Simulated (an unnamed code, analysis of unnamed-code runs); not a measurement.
# Formation energy and levels of the substitutional impurity Ca_Al in AlN (P6_3mc)

Aim: at which Fermi levels does Ca_Al in AlN (P6_3mc) change its charge? The model is a cell of 72 host atoms with 1 Al taken out and 1 Ca put in.

Calculated with the unnamed code; place-levels on PBE runs: charge-transition levels and formation energies with image-charge correction and potential alignment at the atomic sites; PAW set soft_1.

### Step 1. Set-up

The cell holds 72 atoms: 35 Al, 36 N and 1 Ca. Its edges and angles: a = 9.389 Å, b = 9.389 Å, c = 10.035 Å, α = 90.0°, β = 90.0°, γ = 120.0°. It derives from AlN (space group P6_3mc). Nearest the centre at fractional (0.444, 0.556, 0.500): Ca34 at 0.00 Å, N11 at 1.90 Å, N43 at 1.90 Å, N35 at 1.90 Å, N40 at 1.91 Å, Al13 at 3.09 Å, Al9 at 3.09 Å, Al41 at 3.09 Å.

As a file:

```xyz
72
Lattice="9.3893 0.0000 0.0000 -4.6946 8.1313 0.0000 0.0000 0.0000 10.0348" Properties=species:S:1:pos:R:3 pbc="T T T"
Al    1.5649    0.9035    2.5049
Al    0.0000    1.8070    5.0136
N     1.5649    0.9035    4.4192
N     0.0000    1.8070    1.9104
Al    1.5649    0.9035    7.5223
Al    0.0000    1.8070   10.0310
N     1.5649    0.9035    9.4366
N     0.0000    1.8070    6.9279
Al    0.0000    3.6139    2.5049
Al   -1.5649    4.5174    5.0136
N     0.0000    3.6139    4.4192
N    -1.5649    4.5174    1.9104
Al    0.0000    3.6139    7.5223
Al   -1.5649    4.5174   10.0310
N     0.0000    3.6139    9.4366
N    -1.5649    4.5174    6.9279
Al   -1.5649    6.3244    2.5049
Al   -3.1298    7.2279    5.0136
N    -1.5649    6.3244    4.4192
N    -3.1298    7.2279    1.9104
Al   -1.5649    6.3244    7.5223
Al   -3.1298    7.2279   10.0310
N    -1.5649    6.3244    9.4366
N    -3.1298    7.2279    6.9279
Al    4.6946    0.9035    2.5049
Al    3.1298    1.8070    5.0136
N     4.6946    0.9035    4.4192
N     3.1298    1.8070    1.9104
Al    4.6946    0.9035    7.5223
Al    3.1298    1.8070   10.0310
N     4.6946    0.9035    9.4366
N     3.1298    1.8070    6.9279
Al    3.1298    3.6139    2.5049
Ca    1.5649    4.5174    5.0136
N     3.1298    3.6139    4.4192
N     1.5649    4.5174    1.9104
Al    3.1298    3.6139    7.5223
Al    1.5649    4.5174   10.0310
N     3.1298    3.6139    9.4366
N     1.5649    4.5174    6.9279
Al    1.5649    6.3244    2.5049
Al    0.0000    7.2279    5.0136
N     1.5649    6.3244    4.4192
N     0.0000    7.2279    1.9104
Al    1.5649    6.3244    7.5223
Al    0.0000    7.2279   10.0310
N     1.5649    6.3244    9.4366
N     0.0000    7.2279    6.9279
Al    7.8244    0.9035    2.5049
Al    6.2595    1.8070    5.0136
N     7.8244    0.9035    4.4192
N     6.2595    1.8070    1.9104
Al    7.8244    0.9035    7.5223
Al    6.2595    1.8070   10.0310
N     7.8244    0.9035    9.4366
N     6.2595    1.8070    6.9279
Al    6.2595    3.6139    2.5049
Al    4.6946    4.5174    5.0136
N     6.2595    3.6139    4.4192
N     4.6946    4.5174    1.9104
Al    6.2595    3.6139    7.5223
Al    4.6946    4.5174   10.0310
N     6.2595    3.6139    9.4366
N     4.6946    4.5174    6.9279
Al    4.6946    6.3244    2.5049
Al    3.1298    7.2279    5.0136
N     4.6946    6.3244    4.4192
N     3.1298    7.2279    1.9104
Al    4.6946    6.3244    7.5223
Al    3.1298    7.2279   10.0310
N     4.6946    6.3244    9.4366
N     3.1298    7.2279    6.9279
```

The host's dielectric constants go in as inputs: (4.49, 4.49, 4.72) for the electrons alone, (8.15, 8.15, 9.65) with the ions, computed on the host (DFPT, PBEsol, on the r2SCAN cell), and a cell off the functional's own equilibrium shifts the ionic part.

The cell's shortest repeat is 9.4 Å.

### Step 2. Charge states

A transition level is the Fermi level at which two charge states cost the same, so each charge needs its own total energy, at its own relaxed structure.

Each atom starts 0.05 Å or so off its site in a random direction: a symmetric start keeps its symmetry, and would miss off-centre moves and Jahn–Teller distortions. Forces are taken at the zone centre alone. The cell holds 1 electron fewer than the neutral one, with a uniform background that keeps it neutral on the whole.

The sampling was tested on the host first: at the k-points planned (1x1x1 Gamma-centred) its energy lies 0.046 eV an atom from the dense-mesh value, so the final energies take a denser sampling.

One of the inputs; charge, spin and start change from state to state.

qp1.relax_smeared/input.yaml reads:

```yaml
crystal:
  lattice:
    - [3.12975696, 3.0e-08, 0.0]
    - [-1.5648785, 2.71044902, 0.0]
    - [0.0, 0.0, 5.0174033]
  atoms:
    - { symbol: Al, position: [0.66666667, 0.33333333, 0.49923537] }
    - { symbol: Al, position: [0.33333333, 0.66666667, 0.99923537] }
    - { symbol: "N", position: [0.66666667, 0.33333333, 0.88076463] }
    - { symbol: "N", position: [0.33333333, 0.66666667, 0.38076463] }
  supercell: [3, 3, 2]
  defects: [{ substitution: { at: 33, symbol: Ca } }]
total_charge: 1
basis:
  ecutwfc: 420
  xc_grid: 2
hamiltonian:
  xc: pbe
  pseudopotentials: { kind: paw, paw: { folder: soft_1 } }
kpoints:
  mp_grid: { grid: [1, 1, 1] }
scf:
  occupations: { method: fermi_dirac, width: 0.01 }
  max_iter: 60
output:
  forces: true
  charged_corrections: { epsilon: [4.49, 4.49, 4.72], static_epsilon: [8.15, 8.15, 9.65] }
relax:
  f_tol: 0.01
  max_steps: 80
  random_displacement: { amplitude: 0.05, seed: 9861 }
checkpoint:
  write: "../qp1.relax_smeared.run"
  compress: false
  write_wavefunctions: true
  write_every: 100000
```

Launch:

```console
$ dft run input.yaml --threads 4 --pin off --max-ram 7536MiB --backend cpu --events-out ev --progress --plain --runs-dir out
```

Defect states can disperse in a cell of this size, so the energy is taken again at a 2×2×2 shifted mesh, on the relaxed structure.

The run of this state that the levels use, under PBE:

qp1.point/input.yaml reads:

```yaml
crystal:
  checkpoint: "../qp1.relax_smeared.run"
  host: checkpoint
total_charge: 1
basis:
  ecutwfc: 420
  xc_grid: 2
hamiltonian:
  xc: pbe
  pseudopotentials: { kind: paw, paw: { folder: soft_1 } }
kpoints:
  mp_grid: { grid: [2, 2, 2], shift: [0.5, 0.5, 0.5] }
scf:
  occupations: { method: fermi_dirac, width: 0.01 }
  max_iter: 60
output:
  forces: true
  eigenvalues: true
  charged_corrections:
    epsilon: [4.49, 4.49, 4.72]
    static_epsilon: [8.15, 8.15, 9.65]
    defect_position: [0.444444, 0.555556, 0.499618]
  eigenstates: { localisation: true }
  populations: true
  band_densities: [{ bands: [v1, v1] }, { bands: [c1, c1] }]
  write_density: true
  write_potential: true
  volumetric_format: npy
checkpoint:
  read: "../qp1.relax_smeared.run"
  write: "../qp1.point.run"
  compress: false
  write_wavefunctions: false
  write_every: 100000
```

Relaxations under PBE at the zone centre alone; times on 4 threads of Arm Neoverse V1, shared host:

```tsv
charge	moment (μB)	occupations	outcome	steps	largest displacement against the far atoms (Å)	time
0	1	fermi-dirac	converged	11	0.38	2.2 min
+1	0	fermi-dirac	converged	7	0.32	39 s
+1	2	fermi-dirac	converged	10	0.36	1.8 min
```

Single points under PBE at a 2×2×2 shifted mesh; times on 4 threads of Arm Neoverse V1, shared host:

```tsv
charge	moment (μB)	occupations	outcome	time
0	1	fermi-dirac	converged	2.2 min
+1	0	fermi-dirac	converged	66 s
+1	2	fermi-dirac	converged	1.8 min
```

Distances (Å) from Ca34 to the nearest atoms after relaxation with PBE:

```tsv
charge	moment (μB)	1.	2.	3.	4.	5.	6.
0	1	N 2.18	N 2.19	N 2.19	N 2.28	N 2.94	Al 3.09
+1	0	N 2.19	N 2.19	N 2.19	N 2.30	N 2.94	Al 3.11
+1	2	N 2.21	N 2.21	N 2.22	N 2.27	N 2.85	Al 3.09
```

### Step 3. Levels against the band edges, PBE

A charged cell interacts with its images and the background, and its potential has another zero than the host's. place-levels removes the first by a point-charge model, screened by the static dielectric constant since the ions have relaxed around the charge, and the second by comparing potentials at atoms far from the defect.

The host is a run of the defect-free crystal in the same cutoffs, grids and k-points, so that basis and sampling errors cancel in part in the differences. Its band edges come from a run of the primitive cell that searches the zone for them. The host is run in a cell of 36 atoms on a matching mesh. Chemical potentials are energies per atom of Al (fcc) and Ca (fcc), run with the same functional and cutoff.

levels.point.yaml reads:

```yaml
host:
  run: host.point.run
  levels_from: { run: edges.point.run }
states: [q0_M1.point.run, qp1.point.run, qp1_M2.point.run]
geometry_from:
  q0_M1.point.run: q0_M1.relax_smeared.run
  qp1.point.run: qp1.relax_smeared.run
  qp1_M2.point.run: qp1_M2.relax_smeared.run
  host.point.run: host.relax.run
chemical_potentials:
  Al:
    energy: -537.508808
    dataset: <sha256 of the dataset>
  Ca:
    energy: -1816.860137
    dataset: <sha256 of the dataset>
epsilon: [4.49, 4.49, 4.72]
static_epsilon: [8.15, 8.15, 9.65]
vertical:
  - { from: qp1.point.run, to: qp1.point_neutral.run }
  - { from: qp1_M2.point.run, to: qp1_M2.point_neutral.run }
```

Launch:

```console
$ dft place-levels levels.point.yaml -- --threads 4 --pin off --max-ram 7536MiB
```

Numbers of over 12 decimals in the logs are rounded to 6 here.

Log:

```text
[... repeated set-up lines and file paths are left out, and long positions are rounded to six places ...]
(+1/0) 0.000 eV above the valence edge (-0.011 eV without the band-filling correction), 4.021 eV under the conduction edge
formation energy of charge +1: +4.308 eV with the Fermi level at the valence edge
formation energy of charge 0: +4.308 eV with the Fermi level at the valence edge
vertical +1 to 0: no energy, since no alignment is typed
  the change from vertical[0].from (qp1.point.run) to vertical[0].to (qp1.point_neutral.run): by its potential at epsilon [4.49, 4.49, 4.72] it stands at 0.486 0.512 0.471, with an rms radius of about 3.5 Å (1.7 1.7 2.5 Å across the planes of the cell's [...]
vertical +1 to 0: no energy, since no alignment is typed
  the change from vertical[1].from (qp1_M2.point.run) to vertical[1].to (qp1_M2.point_neutral.run): by its potential at epsilon [4.49, 4.49, 4.72] it stands at 0.519 0.482 0.439, with an rms radius of about 2.6 Å (1.7 1.7 1.0 Å across the planes of the cell's [...]
  edges by pbe of host.levels_from (edges.point.run), its mesh sampled to repeats of 30.10 Å (the valence edge +0.198 eV and the conduction edge -0.666 eV from those of the host's own run), gap 4.021 eV; the host is sampled to repeats of 18.78 Å
  the defect's cells are sampled to repeats of 18.78 Å, like sampling
  charge +1: -34555.3397 eV with its correction of +0.350 eV, at epsilon [8.15, 8.15, 9.65], aligned at sites: +0.0894 eV, mean over 33 atomic sites at or beyond 4.69 Å from the host's site at [0.4444, 0.5556, 0.4993] by the defect at [0.4444, 0.5556, [...]
  charge 0: +0.000 eV for its dipole among its images, +0.000 omitted
  charge +1: states[1] (qp1.point.run) stands 0.220 eV higher, with a moment of 0.00 μB against 2.00
  states[1] (qp1.point.run): levels filled in part (TS 0.021 eV): its energy is of no whole electron's
  of states[2] (qp1_M2.point.run): it parts from the run at its places by a charge that spreads by about 1.7 Å along one vector (1.4 Å or more is wide), by its potential at epsilon [4.49, 4.49, 4.72], taken for that of held ions (one typed too small widens [...]
  of states[0] (q0_M1.point.run): its displacements don't fall off away from the defect: farther atoms stand 0.016 Å off the host's places. [...]
  of states[1] (qp1.point.run): it parts from the run at its places by a charge that spreads by about 2.5 Å along one vector (1.7 Å or more is wide), by its potential at epsilon [4.49, 4.49, 4.72], taken for that of held ions (one typed too small widens it), [...]
  vertical[0].from (qp1.point.run): levels filled in part (TS 0.021 eV): its energy is of no whole electron's
  of vertical[0].from (qp1.point.run): its displacements don't fall off away from the defect: farther atoms stand 0.018 Å off the host's places. [...]
  vertical[0].to (qp1.point_neutral.run): levels filled in part (TS 0.003 eV): its energy is of no whole electron's
  of vertical[0].to (qp1.point_neutral.run): its displacements don't fall off away from the defect: farther atoms stand 0.018 Å off the host's places. [...]
  of vertical[1].from (qp1_M2.point.run): its displacements don't fall off away from the defect: farther atoms stand 0.017 Å off the host's places. [...]
  of vertical[1].to (qp1_M2.point_neutral.run): its displacements don't fall off away from the defect: farther atoms stand 0.017 Å off the host's places. [...]
```

It took 0.44 s on 4 threads of Arm Neoverse V1, shared host.

Levels between the charges placed, in eV above the valence top:

```tsv
	gap (eV)	(+1/0)
PBE	4.02	0.00
```

Corrections by state:

```tsv
charge	moment (μB)	image terms and alignment (eV)	band filling (eV)	ε used	over the lowest of its charge, as the program ranks them, band filling apart (eV)
+1	2.0	0.350	-0.011	principal values (8.15, 8.15, 9.65)	0.000
0	1.0	0.000	-	-	0.000
+1	0.0	0.335	-	principal values (8.15, 8.15, 9.65)	0.220
```

The charged structures listed were also run neutral, and place-levels reads from each pair, by the potential or the spins, how wide the charge is by which they differ; that can be the carrier of either run.

```tsv
charge	rms radius (Å)	spread where it is widest against the cell (Å)	wide from (Å)	reading
+1	2.6	1.69	1.41	wide
```

The neutral runs of these pairs need not share the spin of the lowest neutral state, and very wide values only mean spread over the cell.

From the program's caveats on the states, each cut to its opening words:

- charge +1 (2 μB): it parts from the run at its places by a charge that spreads by about 1.7 Å along one vector (1.4 Å or more is wide), by its potential at epsilon [4.49, 4.49, [...]
- charge +1 (2 μB): a band-filling correction moves a carrier to the host's band edge, which changes its energy by -0.011 eV
- charge +1 (2 μB): its alignment with the host at atomic sites is doubtful: the mean over the far sites moves by -0.0926 eV from their farther parts to their nearer, more than [...]
- charge +1 (2 μB): the host's ions (past the first shell or, of a walk that freed a part, those that it held) aren't shown at rest: they stand up to 0.118 Å off their sites, 2.36 [...]
- charge +1 (2 μB): its displacements don't fall off away from the defect: farther atoms stand 0.017 Å off the host's places
- charge 0 (1 μB): its displacements don't fall off away from the defect: farther atoms stand 0.016 Å off the host's places
- charge +1: it parts from the run at its places by a charge that spreads by about 2.5 Å along one vector (1.7 Å or more is wide), by its potential at epsilon [4.49, 4.49, [...]
- charge +1: its alignment with the host at atomic sites is doubtful: the mean over the far sites moves by -0.0848 eV from their farther parts to their nearer, more than [...]
- charge +1: the host's ions (past the first shell or, of a walk that freed a part, those that it held) aren't shown at rest: they stand up to 0.089 Å off their sites, 1.98 [...]
- charge +1: its sublattices stand up to 0.0071 Å off the host's, which by the two runs' forces adds about +0.01 eV to its energy against the host's, and moves the band [...]
- charge +1: its displacements don't fall off away from the defect: farther atoms stand 0.018 Å off the host's places

The host's formation energy from the elements is -1.367 eV per atom; it sets how far the chemical potentials can move.

Formation energies (eV), Al-rich (Δμ(Al) = 0.00 eV, Δμ(N) = -2.73 eV, Δμ(Ca) = 0.00 eV):

```tsv
charge	Fermi level at the valence top	at the conduction bottom
+1	4.31	8.33
0	4.31	4.31
```

Formation energies (eV), N-rich (Δμ(N) = 0.00 eV, Δμ(Al) = -2.73 eV, Δμ(Ca) = 0.00 eV):

```tsv
charge	Fermi level at the valence top	at the conduction bottom
+1	1.57	5.59
0	1.57	1.57
```

### Step 4. The same at the relaxations' own k-points

The relaxations' own energies give the levels at their sampling, for comparison.

levels.relax_mesh.yaml reads:

```yaml
host:
  run: host.relax.run
  levels_from: { run: edges.relax.run }
states: [q0_M1.relax_smeared.run, qp1.relax_smeared.run, qp1_M2.relax_smeared.run]
chemical_potentials:
  Al:
    energy: -537.508808
    dataset: <sha256 of the dataset>
  Ca:
    energy: -1816.860137
    dataset: <sha256 of the dataset>
```

Launch:

```console
$ dft place-levels levels.relax_mesh.yaml -- --threads 4 --pin off --max-ram 7536MiB
```

Log:

```text
(+1/0) 0.055 eV above the valence edge, 3.966 eV under the conduction edge
formation energy of charge +1: +3.888 eV with the Fermi level at the valence edge
formation energy of charge 0: +3.943 eV with the Fermi level at the valence edge
  edges by pbe of host.levels_from (edges.relax.run), its mesh sampled to repeats of 30.10 Å (the valence edge -0.055 eV and the conduction edge -0.037 eV from those of the host's own run), gap 4.021 eV; the host is sampled to repeats of 9.39 Å
[... the lines on each state left out ...]
```

Elapsed: 0.16 s, on 4 threads.

Levels between neighbouring charges, in eV above the valence top:

```tsv
	gap (eV)	(+1/0)
the zone centre alone	4.02	0.06
a 2×2×2 shifted mesh	4.02	0.00
```

Going from the zone centre alone to a 2×2×2 shifted mesh moves formation energies against the elements by up to 0.42 eV; band-filling terms, which differ between samplings, are in these energies.

### Step 5. Outcome

* gap of the host: 4.02 eV (PBE)
* level (plus 1/0): 0.00 eV above the valence top (-0.01 eV above the valence top without the band-filling term)
* lowest of the charges placed, just above the valence top (0.02 eV): 0
* lowest of the charges placed, just below the conduction bottom (0.02 eV): 0
* lowest formation energy at mid-gap of the charges run, Al-rich: 4.31 eV
* lowest formation energy at mid-gap of the charges run, N-rich: 1.57 eV

Of the charges placed (0 and +1), 0 is the lowest from 0.02 eV above the valence top to 0.02 eV below the conduction bottom, a gap of 4.02 eV. Charges below 0 were not placed, so these runs say nothing of levels that involve them. States placed: +1 at 2 μB and 0 μB; 0 at 1 μB. Other spin states or structures, where not listed, weren't placed. The program finds carriers beyond a band edge of the host and adds a band-filling term at charge +1 (-0.01 eV); steps to such a charge show no bound level, and a defect level inside a band would be read the same way. Ca is taken at its element; compounds, which aren't counted here, bound the chemical potentials and would shift these formation energies. Going from the zone centre alone to a 2×2×2 shifted mesh moves formation energies against the elements by up to 0.42 eV; band-filling terms, which differ between samplings, are in these energies. The program doubts the alignment of potentials for at least one state, a sign that the cell is small. Limits: PBE makes the gap too small and tends to spread out bound carriers; where a gas molecule sets a chemical potential or the host's formation energy, its binding is uncorrected; force components of up to 0.25 eV/Å remain in a run at the final settings.

[Logs are printed without paths, hosts, clocks, repeated set-up lines and the standing remarks that a program may print on its own settings, such as how far it seeks lower states.]

[Hosts, paths, dates, database ids (printed as entryN), source tags and the programs' standing remarks are cut or masked in the printed files.]

[Where a table of states has a column of steps, it counts the stored structures, which are thinned; the runs took as many ionic steps or more.]

[A defect's name tells the site on which it was built; relaxed atoms can leave that site.]

[For some hosts the program warned that the k-mesh of the response run may be too coarse for force constants and the static dielectric constant; such warnings are not shown here.]
